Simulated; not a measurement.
# The antisite Si_Ga in LiGaSi2O6 (C2/c) at charge +1

Aim: the structure, spin and electronic states of Si_Ga in LiGaSi2O6 (C2/c) with charge +1. The model is a cell of 80 host atoms with 1 Ga taken out and 1 Si put in.

Method: plane-wave PAW DFT, PBEsol; relaxation and single points of a defect supercell at fixed charge in a uniform background.

## 1. Starting point

The cell holds 80 atoms: 8 Li, 7 Ga, 17 Si and 48 O. Its edges and angles: a = 10.100 Å, b = 9.196 Å, c = 12.877 Å, α = 51.2°, β = 64.3°, γ = 83.6°. It derives from LiGaSi2O6 (space group C2/c). Nearest the centre at fractional (0.667, 0.568, 0.433): Si15 at 0.00 Å, O63 at 1.90 Å, O60 at 1.91 Å, O40 at 1.99 Å, O35 at 2.00 Å, O43 at 2.10 Å, O45 at 2.11 Å, Li4 at 2.96 Å. The cell carries charge +1.

Screening for the image-charge correction: ε∞ = (3.13, 3.12, 3.16), ε0 = principal values (7.80, 10.32, 10.46), computed on the host (DFPT, PBEsol).

The cell's shortest repeat is 9.2 Å. The defect is built on the structure that the defect-free cell relaxes to from random displacements, which lies below the symmetric one at these k-points.

## 2. Relaxing the atoms, PBEsol

Each atom starts 0.05 Å or so off its site in a random direction. Forces are taken at one point at (¼, ¼, ¼). The cell holds 1 electron fewer than the neutral one, with a uniform background that keeps it neutral on the whole.

qp1.relax/input.yaml reads:

```yaml
crystal:
  lattice:
    - [-1.81695052, 8.60503561, 4.96531023]
    - [7.76223979, 0.0, 4.93058362]
    - [9.57919031, 8.60503561, -0.03472661]
  atoms:
    - { symbol: Li, position: [-0.00330459, 0.73776213, 0.25988092] }
    - { symbol: Li, position: [0.01004407, 0.75535164, 0.74652296] }
    - { symbol: Li, position: [0.51004071, 0.25534966, 0.24651899] }
    - { symbol: Li, position: [0.49670719, 0.23774875, 0.75987299] }
    - { symbol: Li, position: [0.0033613, 0.26223855, 0.24009745] }
    - { symbol: Li, position: [-0.01004897, 0.24463793, 0.75351792] }
    - { symbol: Li, position: [0.48994564, 0.74464302, 0.25351464] }
    - { symbol: Li, position: [0.50332044, 0.76226965, 0.74009407] }
    - { symbol: Ga, position: [0.33277047, 0.43233676, 0.06736075] }
    - { symbol: Ga, position: [0.31728274, 0.41749391, 0.58284551] }
    - { symbol: Ga, position: [0.81728994, 0.91749613, 0.08283863] }
    - { symbol: Ga, position: [0.83276616, 0.93233088, 0.56737523] }
    - { symbol: Ga, position: [0.18269533, 0.08250608, 0.41718427] }
    - { symbol: Ga, position: [0.16724153, 0.06765154, 0.93262066] }
    - { symbol: Si, position: [0.66724775, 0.56765978, 0.43261443] }
    - { symbol: Ga, position: [0.68269402, 0.58251268, 0.91716425] }
    - { symbol: Si, position: [0.28220312, 0.48964965, 0.30826085] }
    - { symbol: Si, position: [0.26976257, 0.47871524, 0.82012307] }
    - { symbol: Si, position: [0.7697661, -0.02127764, 0.32012298] }
    - { symbol: Si, position: [0.78220404, -0.01035724, 0.80826632] }
    - { symbol: Si, position: [0.05826579, 0.66987767, 0.03215474] }
    - { symbol: Si, position: [0.07016284, 0.68136432, 0.51975747] }
    - { symbol: Si, position: [0.57015914, 0.18135848, 0.01977041] }
    - { symbol: Si, position: [0.55827832, 0.16989761, 0.53213154] }
    - { symbol: Si, position: [0.2302432, 1.02128426, 0.17985589] }
    - { symbol: Si, position: [0.21780156, 1.0103404, 0.69175871] }
    - { symbol: Si, position: [0.71779277, 0.51035857, 0.19173649] }
    - { symbol: Si, position: [0.73023631, 0.52128001, 0.67986698] }
    - { symbol: Si, position: [0.42982879, 0.81864407, 0.48023544] }
    - { symbol: Si, position: [0.44173642, 0.83011818, 0.9678575] }
    - { symbol: Si, position: [0.94173203, 0.33010257, 0.46786754] }
    - { symbol: Si, position: [0.92982539, 0.31864273, 0.98023454] }
    - { symbol: O, position: [0.31345756, 0.34504909, 0.26901536] }
    - { symbol: O, position: [0.29956785, 0.33019113, 0.78421312] }
    - { symbol: O, position: [0.79956526, 0.83018747, 0.28422226] }
    - { symbol: O, position: [0.81346974, 0.84507112, 0.76898992] }
    - { symbol: O, position: [0.01920692, 0.82261736, 0.06326373] }
    - { symbol: O, position: [0.03439504, 0.83599931, 0.54952623] }
    - { symbol: O, position: [0.53437837, 0.33599241, 0.04953896] }
    - { symbol: O, position: [0.51921597, 0.3226312, 0.56324679] }
    - { symbol: O, position: [0.20045688, 0.16982052, 0.21575012] }
    - { symbol: O, position: [0.18652679, 0.15491773, 0.7310316] }
    - { symbol: O, position: [0.68652277, 0.65491899, 0.23102783] }
    - { symbol: O, position: [0.7004358, 0.66981797, 0.71576247] }
    - { symbol: O, position: [0.46558253, 0.6640035, 0.4504758] }
    - { symbol: O, position: [0.48081309, 0.67738514, 0.93673537] }
    - { symbol: O, position: [0.98081607, 0.17737267, 0.43674711] }
    - { symbol: O, position: [0.96558779, 0.16399616, 0.95047884] }
    - { symbol: O, position: [0.35505525, 0.45692529, 0.40801495] }
    - { symbol: O, position: [0.36914364, 0.48585827, 0.88685985] }
    - { symbol: O, position: [0.86913759, 0.98585441, 0.38687379] }
    - { symbol: O, position: [0.85506871, 0.95691256, 0.90801141] }
    - { symbol: O, position: [0.15770335, 0.52967876, 0.1053093] }
    - { symbol: O, position: [0.13670173, 0.50796723, 0.61929821] }
    - { symbol: O, position: [0.63670901, 0.00795942, 0.11929475] }
    - { symbol: O, position: [0.65770813, 0.02970434, 0.60529747] }
    - { symbol: O, position: [0.13087999, 0.01418036, 0.11308973] }
    - { symbol: O, position: [0.14490052, 0.04303343, 0.59205263] }
    - { symbol: O, position: [0.64490263, 0.54308205, 0.09201281] }
    - { symbol: O, position: [0.63088292, 0.51415408, 0.6131003] }
    - { symbol: O, position: [0.36325954, 0.99202597, 0.38072655] }
    - { symbol: O, position: [0.34232524, 0.97031897, 0.89466604] }
    - { symbol: O, position: [0.84233852, 0.47032415, 0.3946643] }
    - { symbol: O, position: [0.86326039, 0.49202397, 0.88072051] }
    - { symbol: O, position: [0.10049071, 0.47578996, 0.38390237] }
    - { symbol: O, position: [0.09020515, 0.41704871, 0.93829206] }
    - { symbol: O, position: [0.59020637, 0.91705636, 0.43829086] }
    - { symbol: O, position: [0.60049402, 0.97579332, 0.883905] }
    - { symbol: O, position: [0.18833686, 0.80443641, 0.34020774] }
    - { symbol: O, position: [0.13399714, 0.78982663, 0.8504573] }
    - { symbol: O, position: [0.63397532, 0.28984183, 0.3504378] }
    - { symbol: O, position: [0.68833991, 0.30444735, 0.84021992] }
    - { symbol: O, position: [0.40979696, 0.08293885, 0.06169646] }
    - { symbol: O, position: [0.39951378, 0.02421787, 0.61609364] }
    - { symbol: O, position: [0.89950379, 0.52422559, 0.11608218] }
    - { symbol: O, position: [0.9097907, 0.58295897, 0.56168808] }
    - { symbol: O, position: [0.36600827, 0.71016688, 0.14955866] }
    - { symbol: O, position: [0.3116484, 0.69556297, 0.6597812] }
    - { symbol: O, position: [0.81165082, 0.19555908, 0.159781] }
    - { symbol: O, position: [0.86601406, 0.21016621, 0.64956351] }
  host:
    repeats: [1, 1, 1]
    atoms:
      - { symbol: Li, position: [-0.00330459, 0.73776213, 0.25988092] }
      - { symbol: Li, position: [0.01004407, 0.75535164, 0.74652296] }
      # ... 78 more atoms of the perfect host
total_charge: 1
basis:
  ecutwfc: 420
  xc_grid: 2
hamiltonian:
  xc: pbesol
  pseudopotentials: { kind: paw, paw: { folder: soft_1 }, xc_functional: pbe }
kpoints:
  mp_grid: { grid: [1, 1, 1], shift: [0.25, 0.25, 0.25] }
scf:
  occupations: { method: fixed }
  max_iter: 60
output:
  forces: true
  charged_corrections:
    epsilon: [3.13, 3.12, 3.16]
    static_epsilon: [[8.12, 0.0, 0.84], [0.0, 10.46, 0.0], [0.84, 0.0, 10.0]]
    defect_position: [0.667248, 0.56766, 0.432614]
relax:
  f_tol: 0.02
  max_steps: 80
  random_displacement: { amplitude: 0.05, seed: 9361 }
checkpoint:
  write: "../qp1.relax.run"
  compress: false
  write_wavefunctions: true
  write_every: 100000
```

Launch:

```sh
> dft run input.yaml --threads 4 --pin off --max-ram 7536MiB --backend cpu --events-out ev --progress --plain --runs-dir out
```

Numbers of over 12 decimals in the logs are rounded to 6 here.

What it wrote:

```text
[... repeated set-up lines and file paths are left out, and long positions are rounded to six places ...]
Engine: dft, aarch64-unknown-linux-gnu
Pseudopotentials: kind: paw
Pseudopotential: Li, paw, valence charge 3, recommended cutoff 420 eV (normal), soft_1/Li.paw
Pseudopotential: Ga, paw, valence charge 13, recommended cutoff 420 eV (normal), soft_1/Ga.paw
Pseudopotential: Si, paw, valence charge 4, recommended cutoff 420 eV (normal), soft_1/Si.paw
Pseudopotential: O, paw, valence charge 6, recommended cutoff 420 eV (normal), soft_1/O.paw
Functional definition: PBEsol
  exchange = pbesol_x
  correlation = pbesol_c
Crystal: 80 atoms, lattice volume = 817.488 Å³
Basis set: ecut = 420 eV, 15987 PW (Γ), exchange–correlation on 144×128×180 points (8 copies of the dense FFT grid, shifted against one another)
Bands: 315, of which v1, the nominal top of the filled ones, is band 235 counted from 1 (234 counted from 0)
Symmetry: 1 space group operations
k-points: 1
Non-local potential: Li, projectors of the file, l = 0: 3, l = 1: 2, l = 2: 1
Non-local potential: Ga, projectors of the file, l = 0: 2, l = 1: 2, l = 2: 3, l = 3: 1
Non-local potential: Si, projectors of the file, l = 0: 2, l = 1: 2, l = 2: 1
Non-local potential: O, projectors of the file, l = 0: 2, l = 1: 2, l = 2: 1
PAW form: soft (Blöchl's): semilocal exchange-correlation on the pseudo side does not see the compensation charge
PAW frozen core: Ga, regenerated for the run's functional, and the local potential with it (the file was generated under x = pbe(κ = 0.804, μ = 0.219515), c = pbe(β = 0.066725))
PAW frozen core: Si, regenerated for the run's functional, and the local potential with it (the file was generated under x = pbe(κ = 0.804, μ = 0.219515), c = pbe(β = 0.066725))
PAW frozen core: O, regenerated for the run's functional, and the local potential with it (the file was generated under x = pbe(κ = 0.804, μ = 0.219515), c = pbe(β = 0.066725))
PAW one-centre angular grid: Li, 110 points (default); XC on 64 Gauss nodes
PAW one-centre angular grid: Ga, 590 points (default); XC on 64 Gauss nodes
PAW one-centre angular grid: Si, 110 points (default); XC on 64 Gauss nodes
PAW one-centre angular grid: O, 110 points (default); XC on 64 Gauss nodes
Initial density: superposition of atomic densities (chi_scale 0.1, normalization cell, long waves kept (reshape's long-wave potential 0.49 eV rms))
Initial wavefunctions: pseudopotential atomic-orbital guess
Functional: x = pbesol(κ = 0.804, μ = 0.123457), c = pbesol(β = 0.046)
SCF iter   1: F=—  HF=-65437.311926 eV  |F-HF|=—  |Δ(HF+E_count)|=         —  Δρ=1.27e-1  dr2=1.15e2  ethr=3.10e-3  ⟨swp⟩=5.0  Hψ=1009  notcnv=0  defer=77
preconditioner: auto → Resta (q_TF=auto, 2.488 Å⁻¹)  ε∞=3.2  [insulator: Δε(μ)=4.180 eV  Ē_g=18.709 eV  n_scr=196 (ndim 8)  ℏωp=27.7 eV  f_vac=0.000  ε∞_Penn≈3.2]
SCF iter   2: F=—  HF=-65404.769370 eV  |F-HF|=—  |Δ(HF+E_count)|=    3.25e1  Δρ=5.04e-2  dr2=1.51e1  ethr=3.10e-3  ⟨swp⟩=3.0  Hψ=560  notcnv=0  defer=78
SCF iter   3: F=—  HF=-65399.872626 eV  |F-HF|=—  |Δ(HF+E_count)|=    4.90e0  Δρ=1.90e-2  dr2=2.74e0  ethr=3.10e-3  ⟨swp⟩=4.0  Hψ=430  notcnv=0  defer=78
SCF iter   4: F=—  HF=-65399.217113 eV  |F-HF|=—  |Δ(HF+E_count)|=   6.56e-1  Δρ=4.58e-3  dr2=1.29e-1  ethr=5.83e-4  ⟨swp⟩=2.0  Hψ=504  notcnv=0  defer=78
SCF iter   5: F=—  HF=-65399.287222 eV  |F-HF|=—  |Δ(HF+E_count)|=   7.01e-2  Δρ=3.85e-3  dr2=9.02e-2  ethr=2.74e-5  ⟨swp⟩=3.0  Hψ=471  notcnv=0  defer=78
SCF iter   6: F=—  HF=-65399.267451 eV  |F-HF|=—  |Δ(HF+E_count)|=   1.98e-2  Δρ=5.05e-4  dr2=2.24e-3  ethr=1.92e-5  ⟨swp⟩=3.0  Hψ=456  notcnv=0  defer=78
SCF iter   7: F=—  HF=-65399.268358 eV  |F-HF|=—  |Δ(HF+E_count)|=   9.06e-4  Δρ=1.87e-4  dr2=2.34e-4  ethr=4.76e-7  ⟨swp⟩=2.0  Hψ=496  notcnv=0  defer=78
SCF iter   8: F=—  HF=-65399.268572 eV  |F-HF|=—  |Δ(HF+E_count)|=   2.14e-4  Δρ=1.80e-4  dr2=1.87e-4  ethr=4.98e-8  ⟨swp⟩=2.0  Hψ=467  notcnv=0  defer=78
SCF iter   9: F=-65399.268544 eV  HF=-65399.268543 eV  |F-HF|=1.18e-6  |Δ(HF+E_count)|=   2.90e-5  Δρ=2.49e-5  dr2=4.55e-6  ethr=2.13e-9  ⟨swp⟩=3.0  Hψ=1246  notcnv=0
SCF 1 converged in 9 iterations: F = -65399.268544 eV  dr2 = 4.55e-6
  greatest PAW one-centre occupation: 1.000 electrons in one spin orbital (limit 2), on the Li atom at site 4 (counted from 0), in its partial waves of l = 0
relax step   1: F+E_penalty+E_count = -65399.26854387 eV  Δ(F+E_penalty+E_count) = +0.000e0 eV  max|allowed force component| = 3.874e0 eV/Å  Δτ_max = 0.0000 Å  (9 SCF iters, dr2 threshold 1.00e-5 eV, accepted)
[... the SCF cycles and remarks between the steps are left out from here to the last step ...]
relax step   2: F+E_penalty+E_count = -65401.40032726 eV  Δ(F+E_penalty+E_count) = -2.132e0 eV  max|allowed force component| = 2.150e0 eV/Å  Δτ_max = 0.0866 Å  (6 SCF iters, dr2 threshold 1.00e-4 eV, accepted)
relax step   3: F+E_penalty+E_count = -65402.41700031 eV  Δ(F+E_penalty+E_count) = -1.017e0 eV  max|allowed force component| = 6.986e-1 eV/Å  Δτ_max = 0.2000 Å  (7 SCF iters, dr2 threshold 1.00e-4 eV, accepted)
relax step   4: F+E_penalty+E_count = -65402.77890027 eV  Δ(F+E_penalty+E_count) = -3.619e-1 eV  max|allowed force component| = 3.212e-1 eV/Å  Δτ_max = 0.1883 Å  (6 SCF iters, dr2 threshold 5.15e-5 eV, accepted)
relax step   5: F+E_penalty+E_count = -65402.77546635 eV  Δ(F+E_penalty+E_count) = +3.434e-3 eV  max|allowed force component| = 1.775e-1 eV/Å  Δτ_max = 0.2000 Å  (7 SCF iters, dr2 threshold 1.09e-5 eV, rejected (line search))
relax step   6: F+E_penalty+E_count = -65402.81464186 eV  Δ(F+E_penalty+E_count) = -3.574e-2 eV  max|allowed force component| = 1.010e-1 eV/Å  Δτ_max = 0.0941 Å  (9 SCF iters, accepted)
relax step   7: F+E_penalty+E_count = -65402.81910034 eV  Δ(F+E_penalty+E_count) = -4.458e-3 eV  max|allowed force component| = 2.331e-2 eV/Å  Δτ_max = 0.0284 Å  (6 SCF iters, dr2 threshold 1.01e-6 eV, accepted)
SCF iter   1: F=—  HF=-65402.819642 eV  |F-HF|=—  |Δ(HF+E_count)|=         —  Δρ=5.71e-4  dr2=1.35e-3  ethr=2.67e-6  ⟨swp⟩=4.0  Hψ=617  notcnv=0  defer=78
SCF iter   2: F=—  HF=-65402.819375 eV  |F-HF|=—  |Δ(HF+E_count)|=   2.67e-4  Δρ=2.87e-4  dr2=3.63e-4  ethr=2.87e-7  ⟨swp⟩=2.0  Hψ=332  notcnv=0  defer=77
SCF iter   3: F=—  HF=-65402.819328 eV  |F-HF|=—  |Δ(HF+E_count)|=   4.71e-5  Δρ=8.52e-5  dr2=4.56e-5  ethr=7.71e-8  ⟨swp⟩=2.0  Hψ=418  notcnv=0  defer=76
SCF iter   4: F=—  HF=-65402.819365 eV  |F-HF|=—  |Δ(HF+E_count)|=   3.72e-5  Δρ=2.61e-5  dr2=4.23e-6  ethr=9.71e-9  ⟨swp⟩=3.0  Hψ=459  notcnv=0  defer=76
SCF iter   5: F=—  HF=-65402.819365 eV  |F-HF|=—  |Δ(HF+E_count)|=   2.85e-7  Δρ=7.97e-6  dr2=4.40e-7  ethr=9.01e-10  ⟨swp⟩=2.0  Hψ=473  notcnv=0  defer=76
SCF iter   6: F=-65402.819365 eV  HF=-65402.819365 eV  |F-HF|=2.33e-8  |Δ(HF+E_count)|=   7.57e-9  Δρ=3.60e-6  dr2=8.47e-8  ethr=2.13e-11  ⟨swp⟩=4.0  Hψ=933  notcnv=0
SCF 8 converged in 6 iterations: F = -65402.819365 eV  dr2 = 8.47e-8
relax step   8: F+E_penalty+E_count = -65402.81936532 eV  Δ(F+E_penalty+E_count) = -2.650e-4 eV  max|allowed force component| = 7.772e-3 eV/Å  Δτ_max = 0.0071 Å  (6 SCF iters, accepted)
NSCF: frozen V_eff on 1 k-points
the band table was solved once a step of the walk had ended and its energy, with any forces and stress, was formed, with the checks that follow a solve (1502 applications of the Hamiltonian). They found nothing against the state; [...]
SCF converged after 6 iterations
Free energy (F): -65402.819365 eV
Harris-Foulkes:  -65402.819365 eV  (|F-HF|=2.33e-8)
Internal energy: -65402.819365 eV  (E = F + TS)
E sigma→0 (E₀):  -65402.819365 eV
Fermi energy:    5.150296 eV
--- Per-component energies (eV) ---
  E_band       = -1635.867096
  E_kinetic    = 9848.759722
  E_local      = -32477.345799  (includes V_loc(G=0)·N_el)
  E_nonlocal   = 2146.758872
  E_hartree    = 14890.847865
  E_xc         = -4864.693614
  E_vxc        = -5669.238860  (∫ρ·V_xc dr)
  E_paw        = -29953.353625  (= ΣΔE_a)
  E_vpaw       = -5266.524850  (= ΣTr[D̂ρ^β])
  E_aug_tail   = 0.039450  (compensation charges beyond the density's cutoff)
  E_ewald      = -25002.103441
  E_core_change = 8.271206  (= ΣΔE_core)
  E_smearing   = -0.000000  (= −TS)
  E_closure    = -0.000000  (closes the sum)
  E_deformation_potential = 15.208404  (in the stress; not in F)
  Σ components = -65402.819365   (vs F -65402.819365, Δ=0.00e0)
--- Forces (eV/Å), atoms counted from 1 ---
  atom   1  Li     0.00070071    -0.00002265    -0.00169078
  atom   2  Li    -0.00041571     0.00044726     0.00615202
  [... 1 atom left out ...]
  atom   4  Li    -0.00149543    -0.00186713     0.00072595
  [... 2 atoms left out ...]
  atom   7  Li    -0.00008376     0.00059815     0.00095610
  [... 7 atoms left out ...]
  atom  15  Si     0.00066340     0.00681923     0.00272596
  [... 19 atoms left out ...]
  atom  35  O     -0.00175396     0.00034956    -0.00038534
  [... 4 atoms left out ...]
  atom  40  O     -0.00022834     0.00033554     0.00246884
  [... 2 atoms left out ...]
  atom  43  O     -0.00196873    -0.00129526     0.00444095
  [... 1 atom left out ...]
  atom  45  O      0.00181489    -0.00006323    -0.00101472
  [... 14 atoms left out ...]
  atom  60  O     -0.00091763     0.00270094     0.00017869
  [... 2 atoms left out ...]
  atom  63  O      0.00390712    -0.00028485    -0.00045048
  [... 17 atoms left out ...]
  max |Σ_I F_I| component: 5.53e-5 eV/Å
--- Charged-cell corrections in eV (Makov–Payne, q = +1.000 e, ε = [[8.120, 0.000, 0.840], [0.000, 10.460, 0.000], [0.840, 0.000, 10.000]]) ---
  F (periodic)     = -65402.819365  (uncorrected; the corrections below are reported, never added to it)
  E_corr1          = +0.233022  (monopole, q²α_M/2ε̄L, of the cell on which ε is isotropic)
  F Makov-Payne    = -65402.586344  (F + E_corr1; no measured alignment; for a localised charge, not one spread in a band: unchecked)
  no potential alignment in this run, which stands beside a crystal: run the host's input off dft write-host-input, and read the two finished runs by dft place-levels (neither reads a slab, a wire or a sheet, whose cell leaves a vacuum)
--- Band table (eV) ---
  k-point 0: bands = ["-37.0437", "-37.0009", "-36.9589", "-36.8740", [... 307 left out ...] "17.0658", "17.1015", "17.1523", "17.2171"]
--- Relaxed structure (8 steps of the walk, 7 accepted, 0 SCFs on fresh bases) ---
  F+E_penalty+E_count = -65402.81936532 eV   max|allowed force component| = 7.772e-3 eV/Å
  atoms:
    - { symbol: Li, position: [0.006302, 0.740285, 0.258496] }
    - { symbol: Li, position: [0.008955, 0.752184, 0.748994] }
    [... 1 atom left out ...]
    - { symbol: Li, position: [0.500415, 0.229448, 0.766744] }
    [... 2 atoms left out ...]
    - { symbol: Li, position: [0.487937, 0.748066, 0.249413] }
    [... 7 atoms left out ...]
    - { symbol: Si, position: [0.669807, 0.568408, 0.430329] }
    [... 19 atoms left out ...]
    - { symbol: O, position: [0.786740, 0.810196, 0.298704] }
    [... 4 atoms left out ...]
    - { symbol: O, position: [0.537388, 0.342682, 0.547039] }
    [... 2 atoms left out ...]
    - { symbol: O, position: [0.687502, 0.643404, 0.246488] }
    [... 1 atom left out ...]
    - { symbol: O, position: [0.484562, 0.660766, 0.448725] }
    [... 14 atoms left out ...]
    - { symbol: O, position: [0.644751, 0.526786, 0.590464] }
    [... 2 atoms left out ...]
    - { symbol: O, position: [0.828083, 0.471947, 0.405618] }
    [... 17 atoms left out ...]
```

It took 1.7 min on 4 threads of Arm Neoverse V1, shared host; peak memory 1.8 GiB; 6.4 min of CPU time.

The steps of the relaxation:

| step | energy less that of the first step (eV) | largest force component (eV/Å) |
| --- | --- | --- |
| 1 | 0.0000 | 3.8737 |
| 2 | -2.1318 | 2.1504 |
| 3 | -3.1485 | 0.6986 |
| 4 | -3.5104 | 0.3212 |
| 5 | -3.5069 | 0.1775 |
| 6 | -3.5461 | 0.1010 |
| 7 | -3.5506 | 0.0233 |
| 8 | -3.5508 | 0.0078 |

Relaxation step 5 was tried and not accepted.

The atoms that moved most (Å, from the sites as typed, ahead of the random displacement, the mean shift of all atoms taken out):

| atom | dx | dy | dz | length |
| --- | --- | --- | --- | --- |
| O60 | -0.140 | -0.078 | 0.135 | 0.210 |
| O72 | 0.002 | -0.190 | -0.079 | 0.206 |
| O40 | -0.028 | 0.014 | 0.193 | 0.196 |
| O45 | -0.072 | 0.146 | 0.082 | 0.182 |
| O63 | 0.148 | -0.031 | -0.060 | 0.162 |
| O35 | 0.011 | 0.012 | -0.159 | 0.160 |
| O43 | 0.061 | 0.139 | -0.049 | 0.160 |
| O54 | 0.041 | 0.042 | 0.079 | 0.098 |

The largest force component ends at 0.0078 eV/Å, within the tolerance of 0.02 eV/Å. The energy fell by 3.55 eV, counted from the randomly displaced start.

Neighbours of Si15 at the end:

| atom | distance (Å) |
| --- | --- |
| O63 | 1.743 |
| O60 | 1.744 |
| O40 | 1.823 |
| O35 | 1.827 |
| O43 | 1.930 |
| O45 | 1.947 |
| Li1 | 3.038 |
| Li4 | 3.041 |

(Continued in part 2 of 2.)

[Logs are printed without paths, hosts, clocks, repeated set-up lines and the standing remarks that a program may print on its own settings, such as how far it seeks lower states.]

[Hosts, paths, dates, database ids (printed as entryN), source tags and the programs' standing remarks are cut or masked in the printed files.]

[A defect's name tells the site on which it was built; relaxed atoms can leave that site.]

[For some hosts the program warned that the k-mesh of the response run may be too coarse for force constants and the static dielectric constant; such warnings are not shown here.]
